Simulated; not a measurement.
# Computing U for Co in SrCo2As2

Wanted: U for Co in SrCo2As2 without fitting to experiment, with its cost and its spread between recipes.

Program: an electronic-structure code. Level of theory: functionals named at each step; plane waves, collinear spin, no spin–orbit coupling. Results are calculated unless marked as measured.

### Step 1. The starting structure

Symmetry: I4/mmm, No. 139, tetragonal system. The conventional cell has a = 3.982 Å, b = 3.982 Å, c = 11.449 Å, α = 90.00°, β = 90.00°, γ = 90.00°. Nearest to Sr lie 8 As at 3.29 Å and 8 Co at 3.49 Å. Nearest to Co lie 4 As at 2.30 Å and 4 Co at 2.82 Å and 4 Sr at 3.49 Å. As has 4 Co at 2.30 Å and 4 Sr at 3.29 Å nearest. Farther neighbours are not listed.

The cell comes from a database of computed structures, and need not be the one that the compound takes in experiment.

### Step 2. The magnetic state

The response depends on the magnetic state, so a state is chosen first.

2 starts were run under PBE; the lowest per atom is taken, and its run is shown. Energies are taken at zero occupation width. All starts end ferromagnetic.

input.yaml

```yaml
crystal:
  lattice:
    - [-1.990757298, 1.990757298, 5.724363181]
    - [1.990757298, -1.990757298, 5.724363181]
    - [1.990757298, 1.990757298, -5.724363181]
  atoms:
    - { symbol: Sr, position: [0.0, 0.0, 0.0] }
    - { symbol: Co, position: [0.75, 0.25, 0.5], spin: 2.0 }
    - { symbol: Co, position: [0.25, 0.75, 0.5], spin: 2.0 }
    - { symbol: As, position: [0.35135471, 0.35135471, 0.0] }
    - { symbol: As, position: [0.64864529, 0.64864529, 0.0] }
magnetization:
  spin_polarized: true
kpoints:
  mp_grid: { grid: [11, 11, 11] }
hamiltonian:
  xc: pbe
scf:
  occupations: { method: fermi_dirac, width: 0.09 }
output:
  eigenvalues: true
```

Run with:

```bash
dft run input.yaml --threads 4 --pin off --max-ram 8192MiB --backend cpu --events-out ev --progress --plain --runs-dir out
```

Numbers of over 12 decimals in the logs are rounded to 6 here.

Output:

```text
basis.fft_grid_basis auto: the FFT boxes are laid along the combinations [[1, 0, 1], [0, 1, 1], [0, 0, 1]] of the cell's own vectors, 3.982, 3.982 and 6.379 Å long. The dense box has 27×27×45 points. Along the cell's own vectors, as sized, it would have 45×45×45, 2.78 times as many. Of the 16 symmetry operations that the crystal satisfies within crystal.symmetry.tolerance (time reversal apart; of a slab, those that k [...]
Engine: dft, x86_64-unknown-linux-gnu
Pseudopotentials: kind: paw
Pseudopotential: Sr, paw, valence charge 10, recommended cutoff 420 eV (normal), Sr.paw
Pseudopotential: Co, paw, valence charge 17, recommended cutoff 420 eV (normal), Co.paw
Pseudopotential: As, paw, valence charge 15, recommended cutoff 420 eV (normal), As.paw
Functional definition: PBE
  parameter kappa = 0.804
  parameter beta = 0.066725
  exchange = pbe_x(kappa = kappa, mu = beta*pi^2/3)
  correlation = pbe_c(beta = beta)
Crystal: 5 atoms, lattice volume = 90.745 Å³
Basis set: ecut = 420 eV, 1807 PW (Γ), FFT grids on a1+a3, a2+a3, a3
Bands: 47, of which v1, the nominal top of the filled ones, is band 37 counted from 1 (36 counted from 0)
Symmetry: 16 space group operations
Space group: I4/mmm (ITA 139), of the structure as read, at distance tolerance 4.5e-5 Å
Magnetic group: BNS 139.531 (UNI 1191), of the structure as read, at distance tolerance 4.5e-5 Å
k-points: 126 of 1331
Non-local potential: Sr, projectors of the file, l = 0: 3, l = 1: 2, l = 2: 2
Non-local potential: Co, projectors of the file, l = 0: 3, l = 1: 2, l = 2: 3, l = 3: 1
[...]
SCF 1 converged in 15 iterations: F = -23511.839442 eV  dr2 = 2.27e-9
[...]
SCF converged after 15 iterations
Magnetization: 1.1023 μB (37.5512 up, 36.4488 down)
Absolute magnetization: 1.2044 μB (∫|ρ↑−ρ↓|, with the PAW one-centre terms)
Spin contamination: 0.0417 ħ² per cell (⟨S²⟩ above its minimum at these occupations)
Per-site moments (μB) at R_I (Å): [(0.00979705, 1.357015), (0.537952, 0.950506), (0.537952, 0.950506), (0.00204239, 0.950506), (0.00204239, 0.950506)]
Free energy (F): -23511.839442 eV
Harris-Foulkes:  -23511.839442 eV  (|F-HF|=2.04e-9)
Internal energy: -23511.754186 eV  (E = F + TS)
E sigma→0 (E₀):  -23511.796814 eV
Entropy (-TS):   -0.085257 eV (-17.051 meV/atom)
Fermi energy:    13.022736 eV
--- Per-component energies (eV) ---
  E_band       = -1116.252738
  E_kinetic    = 1366.639255
  E_local      = -13060.852835  (includes V_loc(G=0)·N_el)
  E_nonlocal   = -219.634275
  E_hartree    = 6050.602605
  E_xc         = -651.745972
  E_vxc        = -733.860616  (∫ρ·V_xc dr)
  E_paw        = -9404.359305  (= ΣΔE_a)
  E_vpaw       = -569.755060  (= ΣTr[D̂ρ^β])
  E_aug_tail   = 0.000225  (compensation charges beyond the density's cutoff)
  E_ewald      = -7592.403884
  E_smearing   = -0.085257  (= −TS)
  E_closure    = 0.000000  (closes the sum)
  Σ components = -23511.839442   (vs F -23511.839442, Δ=0.00e0)
--- Band table (eV; the first three rows and the last of 252) ---
  k-point 0 ↑: bands = [... 33 lower, 11.8827, 12.1342, 12.1342, 12.1708, 13.7767, 14.9822, 14.9822, 15.6388, ... 6 higher]
  k-point 1 ↑: bands = [... 33 lower, 11.8057, 11.8509, 12.0281, 12.4188, 13.5233, 14.2531, 15.4473, 16.0901, ... 6 higher]
  k-point 2 ↑: bands = [... 33 lower, 11.6780, 11.6804, 11.7774, 12.5436, 13.1452, 13.5866, 15.6376, 16.3508, ... 6 higher]
  k-point 125 ↓: bands = [... 33 lower, 12.3578, 12.5338, 13.0886, 13.2689, 13.3091, 14.6214, 15.1980, 15.4270, ... 6 higher]
```

The job ended after 29 s (4 threads of Intel Xeon at 2.70GHz, shared host; peak memory 0.98 GiB).

The column dr2 measures how far the density is from self-consistency, as an energy; F and HF (Harris–Foulkes) agree once it is small.

| start | atoms | final state | energy (meV an atom) |
| --- | --- | --- | --- |
| parallel ++ | 5 | ferromagnetic | 0.0 |
| compensated +− | 5 | ferromagnetic | 0.0 |

Spin moment in the sphere by atom:

| atom | spin moment in the sphere (μB) |
| --- | --- |
| Sr1 | 0.010 |
| Co2 | 0.538 |
| Co3 | 0.538 |
| As4 | 0.002 |
| As5 | 0.002 |

Spin density of the compensated +− start:

Spin density in the ac plane of the conventional cell at fractional y = 0.000, with atoms of Sr and Co and As within 0.2 Å of it.

Ten even steps from '_' (-1.4 e/Å³) to '@' (0.0 e/Å³), each cell a mean:
```
@@@@@@@@@@@@@@@@@@@@@@@@@@@@
@@@@@@@@@@@@@@@@@@@@@@@@@@@@
@@@@@@@@@@@@@@@@@@@@@@@@@@@@
@@@@@@@@@@@@@@@@@@@@@@@@@@@@
@@@@@@@@@@@@@@@@@@@@@@@@@@@@
@@@@@@@@@@%%--__**@@@@@@@@@@
@@@@@@@@@@@@**==%%@@@@@@@@@@
@@@@@@@@@@@@@@@@@@@@@@@@@@@@
@@@@@@@@@@@@@@@@@@@@@@@@@@@@
@@@@@@@@@@@@@@@@@@@@@@@@@@@@
@@@@@@@@@@@@@@@@@@@@@@@@@@@@
@@@@@@@@@@@@@@@@@@@@@@@@@@@@
@@@@@@@@@@@@@@@@@@@@@@@@@@@@
@@@@@@@@@@@@@@@@@@@@@@@@@@@@
@@@@@@@@@@@@@@@@@@@@@@@@@@@@
@@@@@@@@@@@@@@@@@@@@@@@@@@@@
@@@@@@@@@@@@@@@@@@@@@@@@@@@@
@@@@@@@@@@%%--__**@@@@@@@@@@
@@@@@@@@@@@@**==%%@@@@@@@@@@
@@@@@@@@@@@@@@@@@@@@@@@@@@@@
@@@@@@@@@@@@@@@@@@@@@@@@@@@@
@@@@@@@@@@@@@@@@@@@@@@@@@@@@
@@@@@@@@@@@@@@@@@@@@@@@@@@@@
@@@@@@@@@@@@@@@@@@@@@@@@@@@@
```
Columns run along a (4.0 Å), rows up along c (11.4 Å), edges of the conventional cell, whose origin can differ from the input's. Atoms in or near the plane, at fractional coordinates: Sr at (0.00, 0.00), Co at (0.50, 0.75), Co at (0.50, 0.25), As at (0.00, 0.35), As at (0.00, 0.65).

### Step 3. PBE

A run without U, to see what the plain functional makes of this start.

input.yaml, as its differences from that of step 2:

```diff
@@ -7,4 +7,4 @@
     - { symbol: Sr, position: [0.0, 0.0, 0.0] }
-    - { symbol: Co, position: [0.75, 0.25, 0.5], spin: 2.0 }
-    - { symbol: Co, position: [0.25, 0.75, 0.5], spin: 2.0 }
+    - { symbol: Co, position: [0.75, 0.25, 0.5], spin: 0.6 }
+    - { symbol: Co, position: [0.25, 0.75, 0.5], spin: 0.6 }
     - { symbol: As, position: [0.35135471, 0.35135471, 0.0] }
@@ -18,3 +18,3 @@
 scf:
-  occupations: { method: fermi_dirac, width: 0.09 }
+  occupations: { method: fermi_dirac, width: 0.1 }
 output:
```

Output:

```text
[...]
Crystal: 5 atoms, lattice volume = 90.745 Å³
Basis set: ecut = 420 eV, 1807 PW (Γ), FFT grids on a1+a3, a2+a3, a3
Bands: 46, of which v1, the nominal top of the filled ones, is band 37 counted from 1 (36 counted from 0)
Symmetry: 16 space group operations
[...]
k-points: 126 of 1331
[...]
Starting moments: Σ|m| = 1.2 μB on 2 of 5 sites
[...]
SCF iter   1: F=—  HF=-23512.135372 eV  |F-HF|=—  |Δ(HF+E_count)|=         —  Δρ=8.71e-2 (↑8.71e-2 ↓3.98e-2)  dr2=1.18e1  dr2_m=5.51e-1  M=0.342 μB ∫|m|=0.451 μB  β_m=0.30  ethr=3.10e-3  ⟨swp⟩=7.3  Hψ=49753  notcnv=0  defer=36
[...]
SCF iter  15: F=-23511.849577 eV  HF=-23511.849577 eV  |F-HF|=3.30e-9  |Δ(HF+E_count)|=  4.51e-10  Δρ=1.12e-6 (↑1.01e-6 ↓1.12e-6)  dr2=4.01e-9  dr2_m=3.16e-12  M=1.081 μB ∫|m|=1.181 μB  ethr=9.67e-12  ⟨swp⟩=8.0  Hψ=36609  notcnv=0
SCF 1 converged in 15 iterations: F = -23511.849577 eV  dr2 = 4.01e-9
[...]
SCF converged after 15 iterations
Magnetization: 1.0809 μB (37.5405 up, 36.4595 down)
Absolute magnetization: 1.1811 μB (∫|ρ↑−ρ↓|, with the PAW one-centre terms)
[...]
Per-site moments (μB) at R_I (Å): [(0.00934404, 1.357015), (0.527993, 0.950506), (0.527993, 0.950506), (0.00207044, 0.950506), (0.00207044, 0.950506)]
Free energy (F): -23511.849577 eV
[...]
Internal energy: -23511.741496 eV  (E = F + TS)
E sigma→0 (E₀):  -23511.795537 eV
Entropy (-TS):   -0.108081 eV (-21.616 meV/atom)
Fermi energy:    13.022494 eV
[...]
--- Band table (eV; the first three rows and the last of 252) ---
  k-point 0 ↑: bands = [... 33 lower, 11.8853, 12.1362, 12.1362, 12.1796, 13.7787, 14.9836, 14.9836, 15.6393, ... 5 higher]
  k-point 1 ↑: bands = [... 33 lower, 11.8082, 11.8555, 12.0301, 12.4249, 13.5253, 14.2549, 15.4489, 16.0912, ... 5 higher]
  k-point 2 ↑: bands = [... 33 lower, 11.6815, 11.6832, 11.7794, 12.5499, 13.1472, 13.5890, 15.6384, 16.3525, ... 5 higher]
  k-point 125 ↓: bands = [... 33 lower, 12.3541, 12.5288, 13.0869, 13.2646, 13.2994, 14.6187, 15.1953, 15.4242, ... 5 higher]
```

Wall time 33 s (4 threads); peak memory 0.97 GiB; 2 min of CPU time.

Numbers from this step:

* magnetization: 1.081 μB
* final state: ferromagnetic
* largest moment: 0.528 μB

### Step 4. PBE, one cell

The cheapest recipe shifts the site in the one cell.

input.yaml, as its differences from that of step 3:

```diff
@@ -14,5 +14,8 @@
 kpoints:
-  mp_grid: { grid: [11, 11, 11] }
+  mp_grid: { grid: [10, 10, 10] }
 hamiltonian:
   xc: pbe
+  hubbard:
+    sites: [{ species: Co, l: d, u_eff: linear-response }]
+    projectors: ortho-atomic
 scf:
```

Output:

```text
[...]
davidson cushion auto → off  (block headroom 8 ≥ Hubbard manifold empty extent 3; pin scf.eigensolver.cushion to override)
LR-U cycle 1: input U_eff = [0.000, 0.000] eV
Crystal: 5 atoms, lattice volume = 90.745 Å³
Basis set: ecut = 420 eV, 1807 PW (Γ), FFT grids on a1+a3, a2+a3, a3
Bands: 46, of which v1, the nominal top of the filled ones, is band 37 counted from 1 (36 counted from 0)
Symmetry: 16 space group operations
[...]
k-points: 102 of 1000
[...]
Starting moments: Σ|m| = 1.2 μB on 2 of 5 sites
[...]
iter 1 solved again at ethr=1.73e-3 eV; its pass at ethr=1.00e-1 eV (dr2=1.28e0 eV) is discarded
[...]
SCF iter   9: F=—  HF=-23511.847120 eV  |F-HF|=—  |Δ(HF+E_count)|=   1.10e-3  Δρ=8.51e-4 (↑8.51e-4 ↓2.44e-4)  dr2=7.33e-4  dr2_m=9.59e-5  M=1.023 μB ∫|m|=1.111 μB  β_m=0.30  ethr=4.45e-7  ⟨swp⟩=4.0  Hψ=24995  notcnv=0
[...]
spin-set hold released at iteration 9 (site moments contracting): the magnetisation degrees of freedom join the quasi-Newton model from the next iteration; the mixer history was flushed
SCF iter  10: F=—  HF=-23511.847952 eV  |F-HF|=—  |Δ(HF+E_count)|=   8.32e-4  Δρ=6.08e-4 (↑6.08e-4 ↓4.33e-4)  dr2=6.47e-5  dr2_m=2.20e-4  M=1.029 μB ∫|m|=1.118 μB  β_m=0.65  ethr=4.45e-7  ⟨swp⟩=3.3  Hψ=18287  notcnv=0
[...]
SCF iter  22: F=-23511.849471 eV  HF=-23511.849471 eV  |F-HF|=7.28e-12  |Δ(HF+E_count)|=  1.46e-11  Δρ=2.17e-8 (↑2.17e-8 ↓2.09e-8)  dr2=1.46e-12  dr2_m=9.03e-15  M=1.074 μB ∫|m|=1.175 μB  ethr=1.57e-12 (applied; sched 1.00e-12)  ⟨swp⟩=2.0  Hψ=17282  notcnv=0
SCF 1 converged in 22 iterations: F = -23511.849471 eV  dr2 = 1.46e-12
[...]
Symmetry: 8 space group operations
k-points: 102 of 1000 (time reversal used)
[...]
Starting moments: Σ|m| = 1.2 μB on 2 of 5 sites; this step starts from the density that it was given
[...]
eigensolver tolerance schedule calibrated: the retry pair's looser diagonalisation under-reported the residual by θ = 0.50 (0.24/decade); ethr = c·dr2/N_el runs at the constant in force after the calibration composes with the one it found (an armed cap, an earlier calibration), c = 1.8e-2
[...]
SCF 2 converged in 17 iterations: F = -23511.748353 eV  dr2 = 9.41e-13
LR-U cycle 1: largest |computed − input| of the U and V asked for = 6.8567 eV
LR-U result after 1 cycle(s), on one cell, whose images are shifted too, at d_alpha = 0.0125 eV:
  orbit [1, 2]: n₀ = 8.0902, χ₀ = -0.8474 eV⁻¹, χ = -0.1237 eV⁻¹, U = 6.857 eV (written back: yes)
Signs of the perturbation — each orbit's converged response is one sign's alone; on orbit [1, 2], the minus sign is not solved: the plus sign's trace and free energy read its response alike
[...]
SCF 3 converged in 25 iterations: F = -23503.364936 eV  dr2 = 6.89e-9
[...]
Symmetry: 4 space group operations
k-points: 282 of 1000
[...]
SCF 4 converged in 9 iterations: F = -23504.235194 eV  dr2 = 3.34e-9
[...]
SCF 5 converged in 2 iterations: F = -23504.235194 eV  dr2 = 1.38e-10
Symmetry: 2 space group operations
k-points: 504 of 1000
[...]
SCF 6 converged in 2 iterations: F = -23504.235194 eV  dr2 = 2.04e-10
k-points: 282 of 1000 (time reversal used)
[...]
SCF 7 converged in 7 iterations: F = -23504.648565 eV  dr2 = 1.30e-8
[...]
SCF 8 converged in 2 iterations: F = -23504.648565 eV  dr2 = 7.38e-9
Symmetry: 1 space group operations
k-points: 504 of 1000 (time reversal used)
[...]
SCF 9 converged in 2 iterations: F = -23504.648565 eV  dr2 = 5.98e-8
SCF converged after 2 iterations
Stability not told: the SCF's own minimisation came to no verdict on its close; the lowest value that the minimisation read is 1.8e-2 (residual 9.3e-4): no lower mode is shown, and none is ruled out
Magnetization: 3.5372 μB (38.7686 up, 35.2314 down)
Absolute magnetization: 3.9917 μB (∫|ρ↑−ρ↓|, with the PAW one-centre terms)
[...]
Per-site moments (μB) at R_I (Å): [(0.019195, 1.357015), (1.726689, 0.950506), (1.726689, 0.950506), (-0.057344, 0.950506), (-0.057344, 0.950506)]
Free energy (F): -23504.648565 eV
[...]
Internal energy: -23504.605628 eV  (E = F + TS)
E sigma→0 (E₀):  -23504.627097 eV
Entropy (-TS):   -0.042937 eV (-8.587 meV/atom)
Fermi energy:    12.991994 eV
[...]
--- Band table (eV; the first three rows and the last of 564) ---
  k-point 0 ↑: bands = [... 33 lower, 8.8261, 9.6793, 10.4637, 10.5827, 13.8718, 14.0941, 14.2101, 15.5498, ... 5 higher]
  k-point 1 ↑: bands = [... 33 lower, 8.6646, 9.6965, 10.3055, 10.4626, 13.0331, 13.2598, 15.1725, 15.3701, ... 5 higher]
  k-point 2 ↑: bands = [... 33 lower, 8.4311, 9.6198, 9.9120, 10.2581, 12.2096, 12.3238, 15.0330, 16.4225, ... 5 higher]
  k-point 281 ↓: bands = [... 33 lower, 12.2022, 12.4655, 12.7385, 14.1917, 15.0992, 16.7197, 16.8909, 16.9021, ... 5 higher]
Occupation matrices written to <dir>
```

The job ended after 19 min (4 threads; peak memory 6.6 GiB; 67 min of CPU time).

The response of each shell:

| site | electrons | χ₀ (1/eV) | χ (1/eV) | U (eV) |
| --- | --- | --- | --- | --- |
| Co2 and 1 alike | 8.090 | -0.8474 | -0.1237 | 6.86 |

For Co2 the on-site elements alone give 1/χ₀ − 1/χ = 6.90 eV, the inverses of the full matrices 6.67 eV, and the program reports 6.86 eV, after an interpolation towards a dense mesh that it makes on unshifted meshes and on single cells of several shells. The state, moments and gap printed next belong to the closing SCF at this U.

Numbers from this step:

```yaml
magnetization: 3.537 μB
final_state: ferromagnetic
largest_moment: 1.727 μB
```

U on Co is 6.86 eV. All images of the site are shifted together here, so the value is not converged.

The run warns that the state on which the response was measured is in doubt.

### Step 5. PBE, q-mesh 2×2×2

A mesh of wavevectors stands for a supercell in which the shifted site is farther from its images.

input.yaml, as its differences from that of step 4:

```diff
@@ -20,2 +20,3 @@
     projectors: ortho-atomic
+    lr: { qmesh: [2, 2, 2] }
 scf:
```

Output:

```text
[...]
LR-U cycle 1: input U_eff = [0.000, 0.000] eV
Crystal: 5 atoms, lattice volume = 90.745 Å³
Basis set: ecut = 420 eV, 1807 PW (Γ), FFT grids on a1+a3, a2+a3, a3
Bands: 46, of which v1, the nominal top of the filled ones, is band 37 counted from 1 (36 counted from 0)
Symmetry: 16 space group operations
[...]
k-points: 102 of 1000
[...]
Starting moments: Σ|m| = 1.2 μB on 2 of 5 sites
[...]
SCF iter  22: F=-23511.849471 eV  HF=-23511.849471 eV  |F-HF|=7.28e-12  |Δ(HF+E_count)|=  1.46e-11  Δρ=2.17e-8 (↑2.17e-8 ↓2.09e-8)  dr2=1.46e-12  dr2_m=9.03e-15  M=1.074 μB ∫|m|=1.175 μB  ethr=1.57e-12 (applied; sched 1.00e-12)  ⟨swp⟩=2.0  Hψ=17282  notcnv=0
SCF 1 converged in 22 iterations: F = -23511.849471 eV  dr2 = 1.46e-12
[...]
LR-U reference ψ shed before the perturbed-orbit SCFs — 0.25 GiB of wavefunction and exchange-operator storage released
NSCF: frozen V_eff on 102 k-points
[...]
DFPT response loops at q = (0, -0.5, 0) (fractional): preconditioner auto → Kerker (q_TF=auto, 2.637 Å⁻¹) (partly filled bands, converged f_vac=0.003); β = 1.00, the filter's whole step (`scf.mixing.beta` (0.30) is not read by the response loops under this deck's `scf.mixing.preconditioner`; to damp them name `kerker` or `kerker_dos`, under which they read `scf.mixing.beta`, and type it under 1.00, their step now; both keys bind the ground state too); Broyden in place of MSR1
[...]
LR-U cycle 1: largest |computed − input| of the U and V asked for = 6.8466 eV
[...]
SCF 4 converged in 2 iterations: F = -23504.240353 eV  dr2 = 7.88e-9
Symmetry: 2 space group operations
k-points: 504 of 1000
[...]
SCF 5 converged in 2 iterations: F = -23504.240353 eV  dr2 = 1.21e-8
k-points: 282 of 1000 (time reversal used)
[...]
SCF 6 converged in 7 iterations: F = -23504.653698 eV  dr2 = 1.31e-8
[...]
SCF 7 converged in 2 iterations: F = -23504.653698 eV  dr2 = 7.23e-9
Symmetry: 1 space group operations
k-points: 504 of 1000 (time reversal used)
[...]
SCF 8 converged in 2 iterations: F = -23504.653698 eV  dr2 = 5.81e-8
SCF converged after 2 iterations
[...]
Magnetization: 3.5372 μB (38.7686 up, 35.2314 down)
Absolute magnetization: 3.9912 μB (∫|ρ↑−ρ↓|, with the PAW one-centre terms)
[...]
Per-site moments (μB) at R_I (Å): [(0.019259, 1.357015), (1.726466, 0.950506), (1.726466, 0.950506), (-0.057245, 0.950506), (-0.057245, 0.950506)]
Free energy (F): -23504.653698 eV
[...]
Internal energy: -23504.610752 eV  (E = F + TS)
E sigma→0 (E₀):  -23504.632225 eV
Entropy (-TS):   -0.042947 eV (-8.589 meV/atom)
Fermi energy:    12.992364 eV
[...]
--- Band table (eV; the first three rows and the last of 564) ---
  k-point 0 ↑: bands = [... 33 lower, 8.8299, 9.6808, 10.4640, 10.5833, 13.8716, 14.0944, 14.2105, 15.5504, ... 5 higher]
  k-point 1 ↑: bands = [... 33 lower, 8.6683, 9.6979, 10.3060, 10.4635, 13.0333, 13.2602, 15.1725, 15.3706, ... 5 higher]
  k-point 2 ↑: bands = [... 33 lower, 8.4348, 9.6211, 9.9124, 10.2597, 12.2100, 12.3244, 15.0334, 16.4224, ... 5 higher]
  k-point 281 ↓: bands = [... 33 lower, 12.2000, 12.4662, 12.7386, 14.1919, 15.0986, 16.7162, 16.8842, 16.8975, ... 5 higher]
Occupation matrices written to <dir>
```

Wall time 23 min (4 threads); peak memory 6.6 GiB; 83 min of CPU time.

Site by site:

| site | electrons | χ₀ (1/eV) | χ (1/eV) | U (eV) |
| --- | --- | --- | --- | --- |
| Co2 and 1 alike | 8.090 | -1.176 | -0.1302 | 6.85 |

For Co2 the on-site elements alone give 1/χ₀ − 1/χ = 6.83 eV, the inverses of the full matrices 6.81 eV, and the program reports 6.85 eV, after an interpolation towards a dense mesh that it makes on unshifted meshes and on single cells of several shells. The state, moments and gap printed next belong to the closing SCF at this U.

Read from the output:

| Item | Value |
| --- | --- |
| magnetization | 3.537 μB |
| final state | ferromagnetic |
| largest moment | 1.726 μB |

U on Co is 6.85 eV here against 6.86 eV (-0.1 %) in the run that differs in the way the response is sampled alone (PBE, one cell), at 1.2 times its CPU time.

The run warns that the state on which the response was measured is in doubt.

### Step 6. PBE, q-mesh 2×2×2

This input is changed on purpose, to see how the response run answers a poor choice.

input.yaml, as its differences from that of step 5:

```diff
@@ -14,3 +14,3 @@
 kpoints:
-  mp_grid: { grid: [10, 10, 10] }
+  mp_grid: { grid: [14, 14, 14] }
 hamiltonian:
@@ -21,4 +21,6 @@
     lr: { qmesh: [2, 2, 2] }
+    lr_supercell: 2
 scf:
   occupations: { method: fermi_dirac, width: 0.1 }
+  max_iter: 100
 output:
```

Output:

```text
Error: hamiltonian.hubbard.lr.qmesh with hamiltonian.hubbard.lr_supercell — the two are ways to one end, a shift with its images far off; keep one of them
```

It took 0.04 s on 4 threads; peak memory 0.038 GiB.

The input was rejected at the start.

The program's message: “Error: hamiltonian.hubbard.lr.qmesh with hamiltonian.hubbard.lr_supercell — the two are ways to one end, a shift with its images far off; keep one of them”

The fault put into the input: a supercell beside a q mesh.

(Part 1 of 2 ends here.)

[Logs and program files are shortened in this print: banners, set-up blocks, solver, clock and traceback lines can be left out without a mark of their own.]

[Logs are printed without paths, hosts, clocks, repeated set-up lines and the standing remarks that a program may print on its own settings, such as how far it seeks lower states.]

[Hosts, paths, dates, database ids (printed as entryN), source tags and the programs' standing remarks are cut or masked in the printed files.]

[Where a cell is said to come from a database of computed structures, the database is the Materials Project.]
